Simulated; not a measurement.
# Optical response of a layer of Zn2SeS (model structure)

Wanted: the polarisability per area and the absorbance of a Zn2SeS (model structure) sheet. The cell was made here by substitution or stacking, whether or not such a phase is known.

Method: DFT, PBE, plane-wave PAW, default files, scalar-relativistic, independent-particle optical response without local fields.

## Step 1: Set-up

The cell holds 4 atoms: 1 Se, 2 Zn and 1 S. Its edges and angles: a = 3.993 Å, b = 3.993 Å, c = 29.613 Å, α = 90.0°, β = 90.0°, γ = 90.0°. The Se of the upper face replaced by S in a single layer of ZnSe. Vacuum lies along c. The height across the vacuum is the one that the program set for its solve, not the one typed.

## Step 2: Relaxation

Spectra hang on bond lengths, so the cell is first brought to its minimum.

This step: DFT, PBE, plane-wave PAW, default files, scalar-relativistic, relaxation.

input.yaml reads:

```yaml
crystal:
  lattice:
    - [3.99312767, 0.0, 0.0]
    - [0.0, 3.99312767, 0.0]
    - [0.0, 0.0, 18.9900116]
  atoms:
    - { symbol: Se, position: [0.0, 0.0, 0.42346997] }
    - { symbol: Zn, position: [0.0, 0.5, 0.5] }
    - { symbol: Zn, position: [0.5, 0.0, 0.5] }
    - { symbol: S, position: [0.5, 0.5, 0.57653003] }
  periodic: [true, true, false]
kpoints:
  mp_grid: { grid: [7, 7, 1] }
scf:
  occupations: { method: fermi_dirac, width: 0.05 }
hamiltonian:
  xc: pbe
  pseudopotentials: { kind: paw }
output:
  forces: true
  stress: true
relax:
  f_tol: 0.02
  max_steps: 50
  cell: {}
```

Run with:

```console
$ dft run input.yaml --threads 4 --pin off --max-ram 8192MiB --backend cpu --events-out ev --progress --plain --runs-dir out
```

Numbers of over 12 decimals in the logs are rounded to 6 here.

The program printed:

```text
Warning: crystal.periodic: the lattice vector that does not repeat stood 0.000° off the slab's normal, 18.990 Å along it as the deck builds it. The run solves the slab on a vector along the normal, 29.613 Å long, with every atom where it was (on the deck's vector they left 16.08 Å outside them, and the widest stretch free of ions among them is 1.45 Å). A fractional position that the run reports is one of the run's ce [...]
crystal.periodic: the lattice vector that does not repeat stood 0.000° off the slab's normal, 18.990 Å along it as the deck builds it. The run solves the slab on a vector along the normal, 29.613 Å long, with every atom where it was (on the deck's vector they left 16.08 Å outside them, and the widest stretch free of ions among them is 1.45 Å). A fractional position that the run reports is one of the run's cell, which [...]
Engine: dft, x86_64-unknown-linux-gnu
Pseudopotentials: kind: paw
Pseudopotential: Se, paw, valence charge 16, recommended cutoff 420 eV (normal), Se.paw
Pseudopotential: Zn, paw, valence charge 12, recommended cutoff 420 eV (normal), Zn.paw
Pseudopotential: S, paw, valence charge 6, recommended cutoff 420 eV (normal), S.paw
Functional definition: PBE
  parameter kappa = 0.804
  parameter beta = 0.066725
  exchange = pbe_x(kappa = kappa, mu = beta*pi^2/3)
  correlation = pbe_c(beta = beta)
Crystal: 4 atoms, lattice volume = 472.185 Å³
Basis set: ecut = 420 eV, 9219 PW (Γ), exchange–correlation on 54×54×400 points (8 copies of the dense FFT grid, shifted against one another)
Bands: 28, of which v1, the nominal top of the filled ones, is band 23 counted from 1 (22 counted from 0)
Symmetry: 8 space group operations
Space group: P4mm (ITA 99), of the structure as read, at distance tolerance 7.8e-5 Å
k-points: 10 of 49
Non-local potential: Se, projectors of the file, l = 0: 2, l = 1: 2, l = 2: 3, l = 3: 1
Non-local potential: Zn, projectors of the file, l = 0: 2, l = 1: 2, l = 2: 3, l = 3: 1
Non-local potential: S, projectors of the file, l = 0: 2, l = 1: 2, l = 2: 2
PAW form: soft (Blöchl's): semilocal exchange-correlation on the pseudo side does not see the compensation charge
PAW one-centre angular grid: Se, 590 points (default); XC on 64 Gauss nodes
PAW one-centre angular grid: Zn, 590 points (default); XC on 64 Gauss nodes
PAW one-centre angular grid: S, 110 points (default); XC on 64 Gauss nodes
Initial density: superposition of atomic densities (neutral atoms: chi_scale 0, normalization atom), corrected by the library's trained network
Initial wavefunctions: pseudopotential atomic-orbital guess
Functional: x = pbe(κ = 0.804, μ = 0.219515), c = pbe(β = 0.066725)
SCF iter   1: F=—  HF=-13011.379766 eV  |F-HF|=—  |Δ(HF+E_count)|=         —  Δρ=1.08e-3  dr2=2.41e-2  ethr=1.77e-3  ⟨swp⟩=14.9  Hψ=2118  notcnv=0
preconditioner: auto → Resta (q_TF=auto, 1.851 Å⁻¹)  ε∞=2.0  [insulator: Δε(μ)=2.658 eV  Ē_g=10.485 eV  σ=0.050 eV  W_gap=1.00  n_scr=52 (ndim 8)  ℏωp=10.3 eV  f_vac=0.793  D(μ)=0.00/eV (n_scr^D=0)  ε∞_Penn≈2.0  vacuum switching on, ρ_ref=8.0e-3 e/Å³]
SCF iter   2: F=—  HF=-13011.376104 eV  |F-HF|=—  |Δ(HF+E_count)|=   3.66e-3  Δρ=5.90e-4  dr2=4.08e-3  ethr=5.23e-5  ⟨swp⟩=3.0  Hψ=657  notcnv=0  defer=9
SCF iter   3: F=—  HF=-13011.376116 eV  |F-HF|=—  |Δ(HF+E_count)|=   1.20e-5  Δρ=2.93e-4  dr2=1.86e-3  ethr=8.87e-6  ⟨swp⟩=2.5  Hψ=472  notcnv=0  defer=9
SCF iter   4: F=—  HF=-13011.376214 eV  |F-HF|=—  |Δ(HF+E_count)|=   9.86e-5  Δρ=1.32e-4  dr2=2.72e-4  ethr=4.05e-6  ⟨swp⟩=2.6  Hψ=441  notcnv=0  defer=9
SCF iter   5: F=—  HF=-13011.376403 eV  |F-HF|=—  |Δ(HF+E_count)|=   1.89e-4  Δρ=7.21e-5  dr2=3.36e-5  ethr=5.92e-7  ⟨swp⟩=3.0  Hψ=518  notcnv=0  defer=9
SCF iter   6: F=—  HF=-13011.376438 eV  |F-HF|=—  |Δ(HF+E_count)|=   3.46e-5  Δρ=2.84e-5  dr2=5.35e-6  ethr=7.31e-8  ⟨swp⟩=2.9  Hψ=554  notcnv=0  defer=9
SCF iter   7: F=—  HF=-13011.376445 eV  |F-HF|=—  |Δ(HF+E_count)|=   6.94e-6  Δρ=1.01e-5  dr2=4.45e-7  ethr=1.16e-8  ⟨swp⟩=2.9  Hψ=530  notcnv=0  defer=9
SCF iter   8: F=-13011.376446 eV  HF=-13011.376446 eV  |F-HF|=3.73e-8  |Δ(HF+E_count)|=   9.23e-7  Δρ=1.41e-6  dr2=7.71e-9  ethr=2.17e-10  ⟨swp⟩=6.5  Hψ=1349  notcnv=0
SCF 1 converged in 8 iterations: F = -13011.376446 eV  dr2 = 7.71e-9
  greatest PAW one-centre occupation: 1.000 electrons in one spin orbital (limit 2), on the Se atom at site 0 (counted from 0), in its partial waves of l = 2
relax step   1: F+E_penalty+E_count = -13011.37644587 eV  Δ(F+E_penalty+E_count) = +0.000e0 eV  max|allowed force component| = 8.055e-1 eV/Å  Δτ_max = 0.0000 Å  P = +0.662 N/m  Ω = 472.185 Å³  fix = [c, alpha, beta]  reactions: c +0.000 N/m  (8 SCF iters, dr2 threshold 1.00e-7 eV, accepted)
Crystal: 4 atoms, lattice volume = 479.303 Å³
Basis set: ecut = 420 eV, 9403 PW (Γ), exchange–correlation on 54×54×400 points (8 copies of the dense FFT grid, shifted against one another)
Initial density: handed on by an earlier stage of this run
Initial wavefunctions: those handed on with the density
iter 1 solved again at ethr=1.10e-4 eV; its pass at ethr=3.10e-3 eV (dr2=5.08e-2 eV) is discarded
SCF iter   1: F=—  HF=-13011.454346 eV  |F-HF|=—  |Δ(HF+E_count)|=         —  Δρ=1.19e-3  dr2=5.25e-2  ethr=1.10e-4  ⟨swp⟩=2.0  Hψ=1906  notcnv=0
preconditioner: auto → Resta (q_TF=auto, 1.846 Å⁻¹)  ε∞=1.9  [insulator: Δε(μ)=2.522 eV  Ē_g=10.531 eV  σ=0.050 eV  W_gap=1.00  n_scr=52 (ndim 8)  ℏωp=10.2 eV  f_vac=0.793  D(μ)=0.00/eV (n_scr^D=0)  ε∞_Penn≈1.9  vacuum switching on, ρ_ref=8.0e-3 e/Å³]
SCF iter   2: F=—  HF=-13011.451999 eV  |F-HF|=—  |Δ(HF+E_count)|=   2.35e-3  Δρ=1.34e-3  dr2=4.43e-2  ethr=1.10e-4  ⟨swp⟩=4.0  Hψ=593  notcnv=0  defer=3
SCF iter   3: F=—  HF=-13011.445842 eV  |F-HF|=—  |Δ(HF+E_count)|=   6.16e-3  Δρ=4.45e-4  dr2=1.16e-3  ethr=9.63e-5  ⟨swp⟩=2.7  Hψ=366  notcnv=0  defer=4
SCF iter   4: F=—  HF=-13011.445629 eV  |F-HF|=—  |Δ(HF+E_count)|=   2.13e-4  Δρ=1.33e-4  dr2=9.24e-5  ethr=2.52e-6  ⟨swp⟩=2.7  Hψ=557  notcnv=0  defer=4
SCF iter   5: F=—  HF=-13011.445548 eV  |F-HF|=—  |Δ(HF+E_count)|=   8.12e-5  Δρ=5.49e-5  dr2=1.24e-5  ethr=2.01e-7  ⟨swp⟩=3.1  Hψ=545  notcnv=0  defer=4
SCF iter   6: F=—  HF=-13011.445550 eV  |F-HF|=—  |Δ(HF+E_count)|=   2.77e-6  Δρ=1.68e-5  dr2=2.13e-6  ethr=2.69e-8  ⟨swp⟩=2.9  Hψ=580  notcnv=0  defer=4
SCF iter   7: F=-13011.445551 eV  HF=-13011.445551 eV  |F-HF|=2.04e-7  |Δ(HF+E_count)|=   7.92e-7  Δρ=5.47e-6  dr2=1.59e-7  ethr=8.70e-10  ⟨swp⟩=6.3  Hψ=1326  notcnv=0
SCF 2 converged in 7 iterations: F = -13011.445551 eV  dr2 = 1.59e-7
relax step   2: F+E_penalty+E_count = -13011.44555128 eV  Δ(F+E_penalty+E_count) = -6.911e-2 eV  max|allowed force component| = 1.953e-1 eV/Å  Δτ_max = 0.0545 Å  P = +0.257 N/m  Ω = 479.303 Å³  energy of the carried Pulay correction = -5.021e-4 eV  fix = [c, alpha, beta]  reactions: c +0.000 N/m  (7 SCF iters, dr2 threshold 4.00e-7 eV, accepted)
Crystal: 4 atoms, lattice volume = 483.360 Å³
Basis set: ecut = 420 eV, 9475 PW (Γ), exchange–correlation on 54×54×400 points (8 copies of the dense FFT grid, shifted against one another)
iter 1 solved again at ethr=9.84e-6 eV; its pass at ethr=3.10e-3 eV (dr2=4.53e-3 eV) is discarded
SCF iter   1: F=—  HF=-13011.451349 eV  |F-HF|=—  |Δ(HF+E_count)|=         —  Δρ=4.03e-4  dr2=4.68e-3  ethr=9.84e-6  ⟨swp⟩=3.7  Hψ=1738  notcnv=0
preconditioner: auto → Resta (q_TF=auto, 1.843 Å⁻¹)  ε∞=1.9  [insulator: Δε(μ)=2.438 eV  Ē_g=10.520 eV  σ=0.050 eV  W_gap=1.00  n_scr=52 (ndim 8)  ℏωp=10.1 eV  f_vac=0.794  D(μ)=0.00/eV (n_scr^D=0)  ε∞_Penn≈1.9  vacuum switching on, ρ_ref=8.0e-3 e/Å³]
SCF iter   2: F=—  HF=-13011.451062 eV  |F-HF|=—  |Δ(HF+E_count)|=   2.87e-4  Δρ=3.99e-4  dr2=3.67e-3  ethr=9.84e-6  ⟨swp⟩=2.5  Hψ=446  notcnv=0
SCF iter   3: F=—  HF=-13011.450557 eV  |F-HF|=—  |Δ(HF+E_count)|=   5.06e-4  Δρ=1.54e-4  dr2=1.40e-4  ethr=7.98e-6  ⟨swp⟩=2.0  Hψ=310  notcnv=0
SCF iter   4: F=—  HF=-13011.450480 eV  |F-HF|=—  |Δ(HF+E_count)|=   7.68e-5  Δρ=4.44e-5  dr2=1.18e-5  ethr=3.04e-7  ⟨swp⟩=2.7  Hψ=523  notcnv=0
SCF iter   5: F=—  HF=-13011.450479 eV  |F-HF|=—  |Δ(HF+E_count)|=   9.47e-7  Δρ=1.89e-5  dr2=1.41e-6  ethr=2.56e-8  ⟨swp⟩=3.0  Hψ=547  notcnv=0
SCF iter   6: F=-13011.450479 eV  HF=-13011.450479 eV  |F-HF|=9.88e-8  |Δ(HF+E_count)|=   4.14e-7  Δρ=7.76e-6  dr2=3.27e-7  ethr=8.70e-10  ⟨swp⟩=6.6  Hψ=1408  notcnv=0
SCF 3 converged in 6 iterations: F = -13011.450479 eV  dr2 = 3.27e-7
relax step   3: F+E_penalty+E_count = -13011.45047926 eV  Δ(F+E_penalty+E_count) = -4.928e-3 eV  max|allowed force component| = 1.174e-2 eV/Å  Δτ_max = 0.0228 Å  P = +0.127 N/m  Ω = 483.360 Å³  energy of the carried Pulay correction = -7.849e-4 eV  fix = [c, alpha, beta]  reactions: c +0.000 N/m  (6 SCF iters, dr2 threshold 4.00e-7 eV, accepted)
[...]
relax step   4: F+E_penalty+E_count = -13011.45057635 eV  Δ(F+E_penalty+E_count) = -9.710e-5 eV  max|allowed force component| = 1.939e-2 eV/Å  Δτ_max = 0.0007 Å  P = +0.010 N/m  Ω = 484.692 Å³  energy of the carried Pulay correction = -8.773e-4 eV  fix = [c, alpha, beta]  reactions: c +0.000 N/m  (6 SCF iters, dr2 threshold 2.44e-8 eV, accepted)
Basis set: ecut = 420 eV, 9507 PW (Γ), exchange–correlation on 60×60×400 points (8 copies of the dense FFT grid, shifted against one another)
Initial wavefunctions: pseudopotential atomic-orbital guess (no wavefunctions were taken with the density)
iter 1 solved again at ethr=2.78e-6 eV; its pass at ethr=3.10e-3 eV (dr2=1.28e-3 eV) is discarded
SCF iter   1: F=—  HF=-13011.440917 eV  |F-HF|=—  |Δ(HF+E_count)|=         —  Δρ=2.05e-4  dr2=5.48e-6  ethr=2.78e-6  ⟨swp⟩=4.0  Hψ=2957  notcnv=0
eigensolver tolerance schedule: the retry pair's looser diagonalisation over-reported the residual by 232.20 of it (diagonalisation noise at 0.26 of the residual, at the tolerance the schedule requests for it); recorded, not acted on — ethr = c·dr2/N_el stays at c = 1.0e-1
preconditioner: auto → Resta (q_TF=auto, 1.843 Å⁻¹)  ε∞=1.9  [insulator: Δε(μ)=2.420 eV  Ē_g=10.493 eV  σ=0.050 eV  W_gap=1.00  n_scr=52 (ndim 8)  ℏωp=10.1 eV  f_vac=0.794  D(μ)=0.00/eV (n_scr^D=0)  ε∞_Penn≈1.9  vacuum switching on, ρ_ref=8.0e-3 e/Å³]
SCF iter   2: F=—  HF=-13011.447662 eV  |F-HF|=—  |Δ(HF+E_count)|=   6.74e-3  Δρ=1.05e-4  dr2=2.84e-6  ethr=1.19e-8  ⟨swp⟩=4.4  Hψ=809  notcnv=0
SCF iter   3: F=—  HF=-13011.450546 eV  |F-HF|=—  |Δ(HF+E_count)|=   2.88e-3  Δρ=4.14e-5  dr2=6.52e-7  ethr=6.18e-9  ⟨swp⟩=3.1  Hψ=561  notcnv=0
SCF iter   4: F=—  HF=-13011.451433 eV  |F-HF|=—  |Δ(HF+E_count)|=   8.86e-4  Δρ=7.16e-6  dr2=2.11e-7  ethr=1.42e-9  ⟨swp⟩=3.2  Hψ=619  notcnv=0  defer=1
SCF iter   5: F=—  HF=-13011.451480 eV  |F-HF|=—  |Δ(HF+E_count)|=   4.70e-5  Δρ=2.94e-6  dr2=6.87e-8  ethr=4.58e-10  ⟨swp⟩=2.6  Hψ=381  notcnv=0  defer=1
SCF iter   6: F=—  HF=-13011.451488 eV  |F-HF|=—  |Δ(HF+E_count)|=   8.38e-6  Δρ=1.27e-6  dr2=5.44e-9  ethr=1.49e-10  ⟨swp⟩=2.3  Hψ=380  notcnv=0  defer=1
SCF iter   7: F=—  HF=-13011.451492 eV  |F-HF|=—  |Δ(HF+E_count)|=   3.89e-6  Δρ=3.90e-7  dr2=3.18e-10  ethr=1.18e-11  ⟨swp⟩=2.9  Hψ=491  notcnv=0  defer=1
SCF iter   8: F=—  HF=-13011.451492 eV  |F-HF|=—  |Δ(HF+E_count)|=   7.23e-7  Δρ=1.08e-7  dr2=4.29e-11  ethr=1.00e-12  ⟨swp⟩=3.2  Hψ=587  notcnv=0  defer=1
SCF iter   9: F=-13011.451493 eV  HF=-13011.451493 eV  |F-HF|=6.95e-9  |Δ(HF+E_count)|=   5.48e-8  Δρ=3.10e-8  dr2=5.31e-12  ethr=1.00e-12  ⟨swp⟩=8.7  Hψ=1765  notcnv=0
SCF 5 converged in 9 iterations: F = -13011.451493 eV  dr2 = 5.31e-12
relax step   5: F+E_penalty+E_count = -13011.45149256 eV  Δ(F+E_penalty+E_count) = -9.162e-4 eV  max|allowed force component| = 1.980e-2 eV/Å  Δτ_max = 0.0000 Å  P = +0.011 N/m  Ω = 484.692 Å³  fix = [c, alpha, beta]  reactions: c +0.000 N/m  stress off target by 1.15e-2 N/m on what of the cell is left free  SCF on the basis re-selected at this cell (its energy is not comparable with the rows above)  (9 SCF iters)
basis re-selected at this cell: Δ(F+E_penalty+E_count) = -9.162e-4 eV, ΔP = +0.001 N/m vs the last step (what re-selecting the basis moved, of the pressure what is left beyond the Pulay correction that the steps carried, after the strain that the cell walked since its last selection, with what the two solves' SCF thresholds leave and, on support functions, any second-order correction that the steps lacked; it is no measure of the basis error at this ecutwfc). The dense FFT grid was sized anew with the basis: this SCF ran on 30×30×200 points, the steps before it on 27×27×200, so part of this shift can come from that change (see relax.cell in the input reference). [rest of the remark cut]
SCF converged after 9 iterations
Free energy (F): -13011.451493 eV
Harris-Foulkes:  -13011.451493 eV  (|F-HF|=6.95e-9)
Internal energy: -13011.451493 eV  (E = F + TS)
E sigma→0 (E₀):  -13011.451493 eV
Fermi energy:    -5.012002 eV
--- Per-component energies (eV) ---
  E_band       = -946.835393
  E_kinetic    = 485.606155
  E_local      = -78777.154743  (includes V_loc(G=0)·N_el)
  E_nonlocal   = 662.949533
  E_hartree    = 38776.315273
  E_xc         = -474.437750
  E_vxc        = -287.818400  (∫ρ·V_xc dr)
  E_paw        = -6169.243828  (= ΣΔE_a)
  E_vpaw       = -583.046813  (= ΣTr[D̂ρ^β])
  E_aug_tail   = -0.001309  (compensation charges beyond the density's cutoff)
  E_ewald      = 32484.515176
  E_smearing   = -0.000000  (= −TS)
  E_closure    = 0.000000  (closes the sum)
  Σ components = -13011.451493   (vs F -13011.451493, Δ=0.00e0)
--- Forces (eV/Å), atoms counted from 1 ---
  atom   1  Se     0.00000000     0.00000000     0.01980133
  atom   2  Zn    -0.00000000     0.00000000    -0.00186314
  atom   3  Zn     0.00000000     0.00000000    -0.00186314
  atom   4  S     -0.00000000     0.00000000    -0.01607415
  max |Σ_I F_I| component: 9.05e-7 eV/Å
--- 2D stress c σ (N/m, compression-positive) ---
        0.011480       0.000000      -0.000000
        0.000000       0.011480       0.000000
       -0.000000       0.000000       0.000000
  P = ½ c Tr σ = 0.0115 N/m
--- Relaxed structure (4 steps of the walk, 4 accepted, 1 SCFs on fresh bases) ---
  F+E_penalty+E_count = -13011.45149256 eV   max|allowed force component| = 1.980e-2 eV/Å   (the final SCF, on the basis selected at the relaxed cell)
  cell:  # Å, volume = 484.6921 Å³
    - [4.045667, 0.0, 0]
    - [0.0, 4.045667, 0.0]
    - [0, 0.0, 29.613225]
  atoms:
    - { symbol: Se, position: [0, 0.0, 0.271199] }
    - { symbol: Zn, position: [0, 0.5, 0.322112] }
    - { symbol: Zn, position: [0.5, 0.0, 0.322112] }
    - { symbol: S, position: [0.5, 0.5, 0.367114] }
```

The job ended after 11 s (4 threads of Intel Xeon Platinum 8488C (Sapphire Rapids), shared host; peak memory 0.84 GiB).

With the open boundary the program solves in a cell lengthened to 29.6 Å along the normal; volumes below are of that cell.

Relaxation path:

| step | energy less that of the first step (eV) | largest force component (eV/Å) | volume (Å³) |
| --- | --- | --- | --- |
| 1 | 0.0000 | 0.8055 | 472.18 |
| 2 | -0.0691 | 0.1953 | 479.30 |
| 3 | -0.0740 | 0.0117 | 483.36 |
| 4 | -0.0741 | 0.0194 | 484.69 |
| 5* | -0.0750 | 0.0198 | 484.69 |

Relaxation steps marked * repeat the geometry before them on a plane-wave basis chosen anew for their cell, so energy and pressure can jump there.

The run keeps the 8 symmetry operations that it works with, so distortions that break them were not tested.

| cell as run | before | after | change |
| --- | --- | --- | --- |
| a (Å) | 3.993 | 4.046 | +1.3 % |
| b (Å) | 3.993 | 4.046 | +1.3 % |

The atoms that moved most (Å, along periodic axes as changes of fractional coordinates times the final cell, across vacuum about the mean position):

| atom | dx | dy | dz | length |
| --- | --- | --- | --- | --- |
| S4 | 0.000 | 0.000 | -0.077 | 0.077 |
| Zn2 | 0.000 | 0.000 | 0.044 | 0.044 |
| Zn3 | 0.000 | 0.000 | 0.044 | 0.044 |
| Se1 | 0.000 | 0.000 | -0.011 | 0.011 |

The relaxed structure:

```cif
data_structure
_symmetry_space_group_name_H-M 'P 1'
_symmetry_Int_Tables_number 1
_cell_length_a 4.0457
_cell_length_b 4.0457
_cell_length_c 29.6132
_cell_angle_alpha 90.000
_cell_angle_beta 90.000
_cell_angle_gamma 90.000
_cell_volume 484.69
loop_
_atom_site_label
_atom_site_type_symbol
_atom_site_fract_x
_atom_site_fract_y
_atom_site_fract_z
_atom_site_occupancy
Se1 Se 0.00000 0.00000 0.27120 1
Zn2 Zn 0.00000 0.50000 0.32211 1
Zn3 Zn 0.50000 0.00000 0.32211 1
S4 S 0.50000 0.50000 0.36711 1
```

The relaxation ends with a largest force component of 0.020 eV/Å.

(Continued in part 2 of 2.)

[Logs are printed without paths, hosts, clocks, repeated set-up lines and the standing remarks that a program may print on its own settings, such as how far it seeks lower states.]

[Hosts, paths, dates, database ids (printed as entryN), source tags and the programs' standing remarks are cut or masked in the printed files.]
